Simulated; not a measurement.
# A scaling study of G0W0 on AlPO4 (I-4)

Aim: time one G0W0 calculation on AlPO4 (I-4) in larger cells, without symmetry and on fewer threads.

Calculated with an electronic-structure code; G0W0 on LDA, plane waves, PAW.

**1. The structure**

It takes space group I-4 (No. 82, tetragonal). The conventional cell has a = 5.021 Å, b = 5.021 Å, c = 7.378 Å, α = 90.00°, β = 90.00°, γ = 90.00°. Nearest to Al lie 4 O at 1.73 Å. Nearest to P lie 4 O at 1.52 Å. O has 1 P at 1.52 Å and 1 Al at 1.73 Å nearest. Farther neighbours and most contacts between anions are not listed.

The cell and positions are those that the Materials Project relaxed with its own functionals (PBE, PBE+U or r2SCAN), kept fixed. The default PAW set here is soft_2. Its files were made with PBE.

**2. 6 atoms (1×1×1 cells), 4×4×4 mesh**

G0W0 replaces the xc potential by the self-energy, built once from these orbitals. Only a window of levels is corrected, while the sums run over the empty bands that the input names.

input.yaml

```yaml
crystal:
  lattice:
    - [-2.5103561541, 2.5103561541, 3.6890807833]
    - [2.5103561541, -2.5103561541, 3.6890807833]
    - [2.5103561541, 2.5103561541, -3.6890807833]
  atoms:
    - { symbol: Al, position: [0.0, 0.0, 0.0] }
    - { symbol: P, position: [0.75, 0.25, 0.5] }
    - { symbol: O, position: [0.96197863, 0.59811174, 0.82492434] }
    - { symbol: O, position: [0.86294571, 0.03802137, 0.63613311] }
    - { symbol: O, position: [0.7731874, 0.13705429, 0.17507566] }
    - { symbol: O, position: [0.40188826, 0.2268126, 0.36386689] }
kpoints:
  mp_grid: { grid: [4, 4, 4] }
hamiltonian:
  xc: lda
scf:
  occupations: { method: fixed }
gw:
  n_empty_bands: 98
  ecut_chi: 60.0
  qp_bands: [v1, c1]
  qp_kpoints: band_edges
  screening: { model: contour_deformation }
```

Command:

```console
$ dft run input.yaml --threads 16 --pin off --max-ram 36864MiB --backend cpu --events-out ev --progress --plain --runs-dir out
```

Numbers of over 12 decimals in the logs are rounded to 6 here.

Output:

```text
Engine: dft, aarch64-unknown-linux-gnu
Pseudopotentials: kind: paw
Pseudopotential: Al, paw, valence charge 3, recommended cutoff 420 eV (normal), Al.paw
Pseudopotential: P, paw, valence charge 5, recommended cutoff 420 eV (normal), P.paw
Pseudopotential: O, paw, valence charge 6, recommended cutoff 420 eV (normal), O.paw
Functional definition: SPW92
  exchange = slater_x
  correlation = pw_c
Crystal: 6 atoms, lattice volume = 92.993 Å³
Basis set: ecut = 420 eV, 1849 PW (Γ)
Bands: 22, of which v1, the nominal top of the filled ones, is band 16 counted from 1 (15 counted from 0)
Symmetry: 4 space group operations
Space group: I-4 (ITA 82), of the structure as read, at distance tolerance 4.5e-5 Å
k-points: 14 of 64 (time reversal used)
Non-local potential: Al, projectors of the file, l = 0: 2, l = 1: 2, l = 2: 1
Non-local potential: P, projectors of the file, l = 0: 2, l = 1: 2, l = 2: 2
Non-local potential: O, projectors of the file, l = 0: 2, l = 1: 2, l = 2: 1
PAW form: soft (Blöchl's): semilocal exchange-correlation on the pseudo side does not see the compensation charge
PAW frozen core: Al, regenerated for the run's functional, and the local potential with it (the file was generated under x = pbe(κ = 0.804, μ = 0.219515), c = pbe(β = 0.066725))
PAW frozen core: P, regenerated for the run's functional, and the local potential with it (the file was generated under x = pbe(κ = 0.804, μ = 0.219515), c = pbe(β = 0.066725))
PAW frozen core: O, regenerated for the run's functional, and the local potential with it (the file was generated under x = pbe(κ = 0.804, μ = 0.219515), c = pbe(β = 0.066725))
PAW one-centre angular grid: Al, 110 points (default); XC on 64 Gauss nodes
PAW one-centre angular grid: P, 110 points (default); XC on 64 Gauss nodes
PAW one-centre angular grid: O, 110 points (default); XC on 64 Gauss nodes
Initial density: superposition of atomic densities (neutral atoms: chi_scale 0, normalization atom), corrected by the library's trained network
Initial wavefunctions: pseudopotential atomic-orbital guess
Functional: x = slater, c = lda
SCF iter   1: F=—  HF=-3465.910547 eV  |F-HF|=—  |Δ(HF+E_count)|=         —  Δρ=1.10e-2  dr2=1.00e-1  ethr=1.77e-3  ⟨swp⟩=5.8  Hψ=1620  notcnv=0  defer=49
preconditioner: auto → none  [insulator: Δε(μ)=5.477 eV  Ē_g=16.323 eV  n_scr=14 (ndim 8)  ℏωp=21.8 eV  f_vac=0.270  ε∞_Penn≈2.8]
SCF iter   2: F=—  HF=-3465.885570 eV  |F-HF|=—  |Δ(HF+E_count)|=   2.50e-2  Δρ=5.40e-3  dr2=1.31e-2  ethr=3.13e-4  ⟨swp⟩=3.0  Hψ=630  notcnv=0  defer=55
SCF iter   3: F=—  HF=-3465.881072 eV  |F-HF|=—  |Δ(HF+E_count)|=   4.50e-3  Δρ=1.31e-3  dr2=6.08e-4  ethr=4.10e-5  ⟨swp⟩=2.5  Hψ=492  notcnv=0  defer=56
SCF iter   4: F=—  HF=-3465.880841 eV  |F-HF|=—  |Δ(HF+E_count)|=   2.32e-4  Δρ=2.15e-4  dr2=7.81e-5  ethr=1.90e-6  ⟨swp⟩=3.0  Hψ=537  notcnv=0  defer=55
SCF iter   5: F=—  HF=-3465.880813 eV  |F-HF|=—  |Δ(HF+E_count)|=   2.78e-5  Δρ=5.40e-5  dr2=1.40e-6  ethr=2.44e-7  ⟨swp⟩=2.4  Hψ=453  notcnv=0  defer=52
SCF iter   6: F=-3465.880813 eV  HF=-3465.880813 eV  |F-HF|=2.33e-8  |Δ(HF+E_count)|=   1.57e-7  Δρ=8.00e-6  dr2=3.84e-8  ethr=3.13e-10  ⟨swp⟩=13.4  Hψ=1868  notcnv=0
SCF 1 converged in 6 iterations: F = -3465.880813 eV  dr2 = 3.84e-8
[...]
NSCF: frozen V_eff on 14 k-points
G₀W₀ screening: q 1/14
[... further progress lines ...]
NSCF: frozen V_eff on 1 k-points
NSCF: frozen V_eff on 1 k-points
SCF converged after 6 iterations
Free energy (F): -3465.880813 eV
Harris-Foulkes:  -3465.880813 eV  (|F-HF|=2.33e-8)
Internal energy: -3465.880813 eV  (E = F + TS)
E sigma→0 (E₀):  -3465.880813 eV
Fermi energy:    0.169601 eV
--- Per-component energies (eV) ---
  E_band       = -212.912135
  E_kinetic    = 814.353191
  E_local      = -2476.677457  (includes V_loc(G=0)·N_el)
  E_nonlocal   = 243.217169
  E_hartree    = 918.391726
  E_xc         = -392.605074
  E_vxc        = -465.865578  (∫ρ·V_xc dr)
  E_paw        = -1576.449431  (= ΣΔE_a)
  E_vpaw       = -164.725894  (= ΣTr[D̂ρ^β])
  E_aug_tail   = 0.010360  (compensation charges beyond the density's cutoff)
  E_ewald      = -996.682051
  E_core_change = 0.560754  (= ΣΔE_core)
  E_smearing   = -0.000000  (= −TS)
  E_closure    = 0.000000  (closes the sum)
  Σ components = -3465.880813   (vs F -3465.880813, Δ=0.00e0)
--- Band table (eV; the first three rows and the last of 14) ---
  k-point 0: bands = [... 12 lower, -1.5527, -0.3998, 0.1696, 0.1696, 5.8057, 8.8032, 10.3936, 10.3936, ... 2 higher]
  k-point 1: bands = [... 12 lower, -1.6236, -0.3494, 0.0073, 0.0515, 6.9318, 9.3255, 9.5913, 10.1462, ... 2 higher]
  k-point 2: bands = [... 12 lower, -1.4157, -0.3788, -0.1272, -0.1153, 8.5979, 9.1914, 9.9960, 10.0569, ... 2 higher]
  k-point 13: bands = [... 12 lower, -1.9280, -0.7003, -0.1016, -0.1016, 8.4702, 8.9741, 10.1330, 10.1330, ... 2 higher]
--- G₀W₀: contour deformation, 5 samples at zero and on the imaginary axis and 2 off it, 64 q-points, 98 empty bands' worth ---
  eigenvalues of the whole cell's RPA ε∞ on this k-mesh (on a slab, of 1 + 4πα/V) = 2.1028, 2.1028, 2.1127; static W/v taken at q = 0 is 0.474815
  gw.qp_kpoints: band_edges: 14 of 14 stored k-points solved, in 1 pass; an edge of the gap read off the rows below is read off those points alone
    ik  band        ε_KS         Σx   Σc(E_QP)       V_xc       Z   E_QP_lin       E_QP  E_QP is
     0    16      0.1696   -26.5341     4.3131   -20.7481  0.8148    -1.3220    -1.3033  root
     0    17      5.8057    -6.0016    -2.9920   -10.5009  0.8812     7.3253     7.3130  root
     1    16      0.0515   -26.5155     4.3257   -20.7079  0.8144    -1.4495    -1.4304  root
     1    17      6.9318    -6.4648    -2.9668   -11.0888  0.8757     8.6049     8.5889  root
     2    16     -0.1153   -26.6247     4.3459   -20.7979  0.8140    -1.6154    -1.5961  root
     2    17      8.5979    -5.2573    -3.0452   -10.0311  0.8743    10.3458    10.3265  root
     3    16      0.0941   -26.4288     4.3091   -20.6325  0.8147    -1.4124    -1.3931  root
     3    17      6.6347    -6.3490    -2.9857   -10.9565  0.8772     8.2716     8.2565  root
     4    16      0.0050   -26.5139     4.3343   -20.6915  0.8142    -1.5025    -1.4831  root
     4    17      8.1907    -6.1546    -3.0963   -11.0456  0.8722    10.0060     9.9854  root
     5    16     -0.0260   -26.4831     4.3344   -20.6529  0.8140    -1.5415    -1.5218  root
     5    17      8.2809    -6.7217    -3.1044   -11.6932  0.8696    10.1707    10.1480  root
     6    16      0.0498   -26.3924     4.3080   -20.5900  0.8146    -1.4641    -1.4446  root
     6    17      8.0666    -7.3064    -3.4186   -12.7240  0.8679    10.0918    10.0656  root
[...]
11    17      7.7598    -6.4171    -3.0328   -11.2086  0.8728     9.5376     9.5185  root
    12    16     -0.1588   -26.2803     4.3277   -20.4361  0.8136    -1.6958    -1.6753  root
    12    17      9.0099    -4.5755    -2.9466    -9.1875  0.8753    10.6936    10.6752  root
    13    16     -0.1016   -26.3861     4.3209   -20.5701  0.8138    -1.6165    -1.5967  root
    13    17      8.4702    -5.4626    -3.0181   -10.2358  0.8733    10.2453    10.2254  root
```

Elapsed: 9 s, on 16 threads of Arm Neoverse V2, shared host; peak memory 1.1 GiB.

Reading the cycles: dr2 is the Hartree energy of the density residual (eV), the measure of convergence; HF is the Harris–Foulkes estimate of the energy, which meets the free energy F at convergence.

Numbers from this step:

| Quantity | Value |
| --- | --- |
| bands summed | 114 |
| RPA ε∞ on this mesh (eigenvalues) | 2.103, 2.103, 2.113 |
| plane waves in the screening matrix | 113 |
| q-points in the mesh | 64 |
| G0W0 gap on the mesh | 8.616 eV |
| k of the valence top | 0, 0, 0 |
| k of the conduction bottom | 0, 0, 0 |
| starting gap on the mesh | 5.636 eV |
| Z at the valence top | 0.8148 |
| Z at the conduction bottom | 0.8812 |
| least direct G0W0 gap on the computed points | 8.616 eV |

The gap on the mesh goes from 5.64 eV to 8.62 eV, a correction of +2.98 eV. Between the two edge states, bare exchange in place of the xc potential would open the gap by 10.29 eV, and correlation takes back 7.31 eV.

**3. No symmetry, 4×4×4 mesh**

input.yaml: that of step 2 with these lines changed.

```diff
@@ -12,2 +12,3 @@
     - { symbol: O, position: [0.40188826, 0.2268126, 0.36386689] }
+  symmetry: { detect: false }
 kpoints:
```

Output:

```text
[...]
Crystal: 6 atoms, lattice volume = 92.993 Å³
Basis set: ecut = 420 eV, 1849 PW (Γ)
Bands: 22, of which v1, the nominal top of the filled ones, is band 16 counted from 1 (15 counted from 0)
Symmetry: 1 space group operations
k-points: 36 of 64 (time reversal used)
[...]
3    17      6.6347    -6.3490    -2.9857   -10.9565  0.8772     8.2716     8.2566  root
[...]
34    16     -0.1588   -26.2803     4.3277   -20.4361  0.8136    -1.6959    -1.6753  root
    34    17      9.0099    -4.5755    -2.9466    -9.1875  0.8753    10.6936    10.6752  root
    35    16     -0.1016   -26.3861     4.3209   -20.5701  0.8138    -1.6165    -1.5967  root
    35    17      8.4702    -5.4626    -3.0181   -10.2358  0.8733    10.2453    10.2254  root
[key lines of the parts left out:]
SCF converged after 6 iterations
Free energy (F): -3465.880813 eV
Fermi energy:    0.169602 eV
```

The job ended after 30 s (16 threads; peak memory 1.4 GiB).

This step gave:

```
bands summed                                 : 114
RPA ε∞ on this mesh (eigenvalues)            : 2.103, 2.103, 2.113
plane waves in the screening matrix          : 113
G0W0 gap on the mesh                         : 8.616 eV
k of the valence top                         : 0, 0, 0
k of the conduction bottom                   : 0, 0, 0
starting gap on the mesh                     : 5.636 eV
least direct G0W0 gap on the computed points : 8.616 eV
```

Against the run with 4×4×4 mesh, 98 empty bands, screening to 60 eV, the gap moves by +0.000 eV.

**4. 1 thread, 4×4×4 mesh**

input.yaml: that of step 3 with these lines changed.

```diff
@@ -12,3 +12,2 @@
     - { symbol: O, position: [0.40188826, 0.2268126, 0.36386689] }
-  symmetry: { detect: false }
 kpoints:
```

Command:

```console
$ dft run input.yaml --threads 1 --pin off --max-ram 36864MiB --backend cpu --events-out ev --progress --plain --runs-dir out
```

Output:

```text
[...]
Crystal: 6 atoms, lattice volume = 92.993 Å³
Basis set: ecut = 420 eV, 1849 PW (Γ)
Bands: 22, of which v1, the nominal top of the filled ones, is band 16 counted from 1 (15 counted from 0)
Symmetry: 4 space group operations
[...]
k-points: 14 of 64 (time reversal used)
[...]
3    17      6.6347    -6.3490    -2.9857   -10.9565  0.8772     8.2716     8.2565  root
[...]
12    16     -0.1588   -26.2803     4.3277   -20.4361  0.8136    -1.6958    -1.6753  root
    12    17      9.0099    -4.5755    -2.9466    -9.1875  0.8753    10.6936    10.6752  root
    13    16     -0.1016   -26.3861     4.3209   -20.5701  0.8138    -1.6165    -1.5967  root
    13    17      8.4702    -5.4626    -3.0181   -10.2358  0.8733    10.2453    10.2254  root
[key lines of the parts left out:]
SCF converged after 6 iterations
Free energy (F): -3465.880813 eV
Fermi energy:    0.169601 eV
```

Elapsed: 72 s, on 1 thread; peak memory 0.36 GiB.

(Unchanged from step 3.)

Against the run with 4×4×4 mesh, 98 empty bands, screening to 60 eV, the gap moves by +0.000 eV.

**5. 2 threads, 4×4×4 mesh**

input.yaml is that of step 4.

Command:

```console
$ dft run input.yaml --threads 2 --pin off --max-ram 36864MiB --backend cpu --events-out ev --progress --plain --runs-dir out
```

Output:

```text
[...]
Crystal: 6 atoms, lattice volume = 92.993 Å³
Basis set: ecut = 420 eV, 1849 PW (Γ)
Bands: 22, of which v1, the nominal top of the filled ones, is band 16 counted from 1 (15 counted from 0)
Symmetry: 4 space group operations
[...]
k-points: 14 of 64 (time reversal used)
[...]
3    17      6.6347    -6.3490    -2.9857   -10.9565  0.8772     8.2716     8.2565  root
[...]
12    16     -0.1588   -26.2803     4.3277   -20.4361  0.8136    -1.6958    -1.6753  root
    12    17      9.0099    -4.5755    -2.9466    -9.1875  0.8753    10.6936    10.6752  root
    13    16     -0.1016   -26.3861     4.3209   -20.5701  0.8138    -1.6165    -1.5967  root
    13    17      8.4702    -5.4626    -3.0181   -10.2358  0.8733    10.2453    10.2254  root
[key lines of the parts left out:]
SCF converged after 6 iterations
Free energy (F): -3465.880813 eV
Fermi energy:    0.169601 eV
```

Wall time 38 s (2 threads); peak memory 0.42 GiB.

(Unchanged from step 3.)

Against the run with 4×4×4 mesh, 98 empty bands, screening to 60 eV, the gap moves by +0.000 eV.

**6. 4 threads, 4×4×4 mesh**

input.yaml is that of step 5.

Command:

```console
$ dft run input.yaml --threads 4 --pin off --max-ram 36864MiB --backend cpu --events-out ev --progress --plain --runs-dir out
```

Output:

```text
[...]
Crystal: 6 atoms, lattice volume = 92.993 Å³
Basis set: ecut = 420 eV, 1849 PW (Γ)
Bands: 22, of which v1, the nominal top of the filled ones, is band 16 counted from 1 (15 counted from 0)
Symmetry: 4 space group operations
[...]
k-points: 14 of 64 (time reversal used)
[...]
3    17      6.6347    -6.3490    -2.9857   -10.9565  0.8772     8.2716     8.2565  root
[...]
12    16     -0.1588   -26.2803     4.3277   -20.4361  0.8136    -1.6958    -1.6753  root
    12    17      9.0099    -4.5755    -2.9466    -9.1875  0.8753    10.6936    10.6752  root
    13    16     -0.1016   -26.3861     4.3209   -20.5701  0.8138    -1.6165    -1.5967  root
    13    17      8.4702    -5.4626    -3.0181   -10.2358  0.8733    10.2453    10.2254  root
[key lines of the parts left out:]
SCF converged after 6 iterations
Free energy (F): -3465.880813 eV
Fermi energy:    0.169601 eV
```

Run time: 22 s. Hardware: 4 threads; peak memory 0.55 GiB; 77 s of CPU time.

(Unchanged from step 3.)

Against the run with 4×4×4 mesh, 98 empty bands, screening to 60 eV, the gap moves by +0.000 eV.

**7. 8 threads, 4×4×4 mesh**

input.yaml is that of step 6.

Command:

```console
$ dft run input.yaml --threads 8 --pin off --max-ram 36864MiB --backend cpu --events-out ev --progress --plain --runs-dir out
```

Output:

```text
[...]
Crystal: 6 atoms, lattice volume = 92.993 Å³
Basis set: ecut = 420 eV, 1849 PW (Γ)
Bands: 22, of which v1, the nominal top of the filled ones, is band 16 counted from 1 (15 counted from 0)
Symmetry: 4 space group operations
[...]
k-points: 14 of 64 (time reversal used)
[...]
3    17      6.6347    -6.3490    -2.9857   -10.9565  0.8772     8.2716     8.2565  root
[...]
12    16     -0.1588   -26.2803     4.3277   -20.4361  0.8136    -1.6958    -1.6753  root
    12    17      9.0099    -4.5755    -2.9466    -9.1875  0.8753    10.6936    10.6752  root
    13    16     -0.1016   -26.3861     4.3209   -20.5701  0.8138    -1.6165    -1.5967  root
    13    17      8.4702    -5.4626    -3.0181   -10.2358  0.8733    10.2453    10.2254  root
[key lines of the parts left out:]
SCF converged after 6 iterations
Free energy (F): -3465.880813 eV
Fermi energy:    0.169601 eV
```

Elapsed: 14 s, on 8 threads; peak memory 0.79 GiB; 85 s of CPU time.

(Unchanged from step 3.)

Against the run with 4×4×4 mesh, 98 empty bands, screening to 60 eV, the gap moves by +0.000 eV.

**8. 12 atoms (2×1×1 cells), 2×4×4 mesh**

input.yaml

```yaml
crystal:
  lattice:
    - [-5.0207123082, 5.0207123082, 7.3781615666]
    - [2.5103561541, -2.5103561541, 3.6890807833]
    - [2.5103561541, 2.5103561541, -3.6890807833]
  atoms:
    - { symbol: Al, position: [0.0, 0.0, 0.0] }
    - { symbol: P, position: [0.375, 0.25, 0.5] }
    - { symbol: O, position: [0.480989315, 0.59811174, 0.82492434] }
    - { symbol: O, position: [0.431472855, 0.03802137, 0.63613311] }
    - { symbol: O, position: [0.3865937, 0.13705429, 0.17507566] }
    - { symbol: O, position: [0.20094413, 0.2268126, 0.36386689] }
    - { symbol: Al, position: [0.5, 0.0, 0.0] }
    - { symbol: P, position: [0.875, 0.25, 0.5] }
    - { symbol: O, position: [0.980989315, 0.59811174, 0.82492434] }
    - { symbol: O, position: [0.931472855, 0.03802137, 0.63613311] }
    - { symbol: O, position: [0.8865937, 0.13705429, 0.17507566] }
    - { symbol: O, position: [0.70094413, 0.2268126, 0.36386689] }
kpoints:
  mp_grid: { grid: [2, 4, 4] }
hamiltonian:
  xc: lda
scf:
  occupations: { method: fixed }
gw:
  n_empty_bands: 196
  ecut_chi: 60.0
  qp_bands: [v1, c1]
  qp_kpoints: band_edges
  screening: { model: contour_deformation }
```

Command:

```console
$ dft run input.yaml --threads 16 --pin off --max-ram 36864MiB --backend cpu --events-out ev --progress --plain --runs-dir out
```

Output:

```text
[...]
Crystal: 12 atoms, lattice volume = 185.985 Å³
Basis set: ecut = 420 eV, 3669 PW (Γ)
Bands: 44, of which v1, the nominal top of the filled ones, is band 32 counted from 1 (31 counted from 0)
Symmetry: 2 space group operations
[...]
k-points: 20 of 32 (time reversal used)
[...]
3    33      6.6348    -6.3491    -2.9856   -10.9565  0.8772     8.2716     8.2566  root
[...]
18    32      0.0051   -26.5138     4.3342   -20.6915  0.8142    -1.5024    -1.4830  root
    18    33      8.1723    -6.4305    -3.0778   -11.3233  0.8711    10.0085     9.9873  root
    19    32     -0.0302   -26.3740     4.3189   -20.5576  0.8141    -1.5474    -1.5276  root
    19    33      8.1724    -6.4305    -3.0778   -11.3233  0.8711    10.0085     9.9873  root
[key lines of the parts left out:]
SCF converged after 8 iterations
Free energy (F): -6931.761625 eV
Fermi energy:    0.169738 eV
```

Run time: 52 s. Hardware: 16 threads; peak memory 4.2 GiB.

Numbers from this step:

| Quantity | Value |
| --- | --- |
| bands summed | 228 |
| RPA ε∞ on this mesh (eigenvalues) | 2.103, 2.103, 2.113 |
| plane waves in the screening matrix | 209 |
| G0W0 gap on the mesh | 8.616 eV |
| k of the valence top | 0, 0, 0 |
| k of the conduction bottom | 0, 0, 0 |
| starting gap on the mesh | 5.636 eV |
| least direct G0W0 gap on the computed points | 8.616 eV |

The gap on the mesh goes from 5.64 eV to 8.62 eV, a correction of +2.98 eV. Between the two edge states, bare exchange in place of the xc potential would open the gap by 10.29 eV, and correlation takes back 7.30 eV.

(Continued in part 2 of 2.)

[Paths, hosts, dates, memory and timing lines, banners, echoed tables and standing remarks are left out of the program output.]

[Logs are printed without paths, hosts, clocks, repeated set-up lines and the standing remarks that a program may print on its own settings, such as how far it seeks lower states.]

[Runs of the session that timed out or met a known fault of the program may be left out.]

[Cells called generated may have been cut or substituted from an entry of the Crystallography Open Database or the Materials Project.]

[Hosts, paths, dates, database ids (printed as entryN), source tags and the programs' standing remarks are cut or masked in the printed files.]
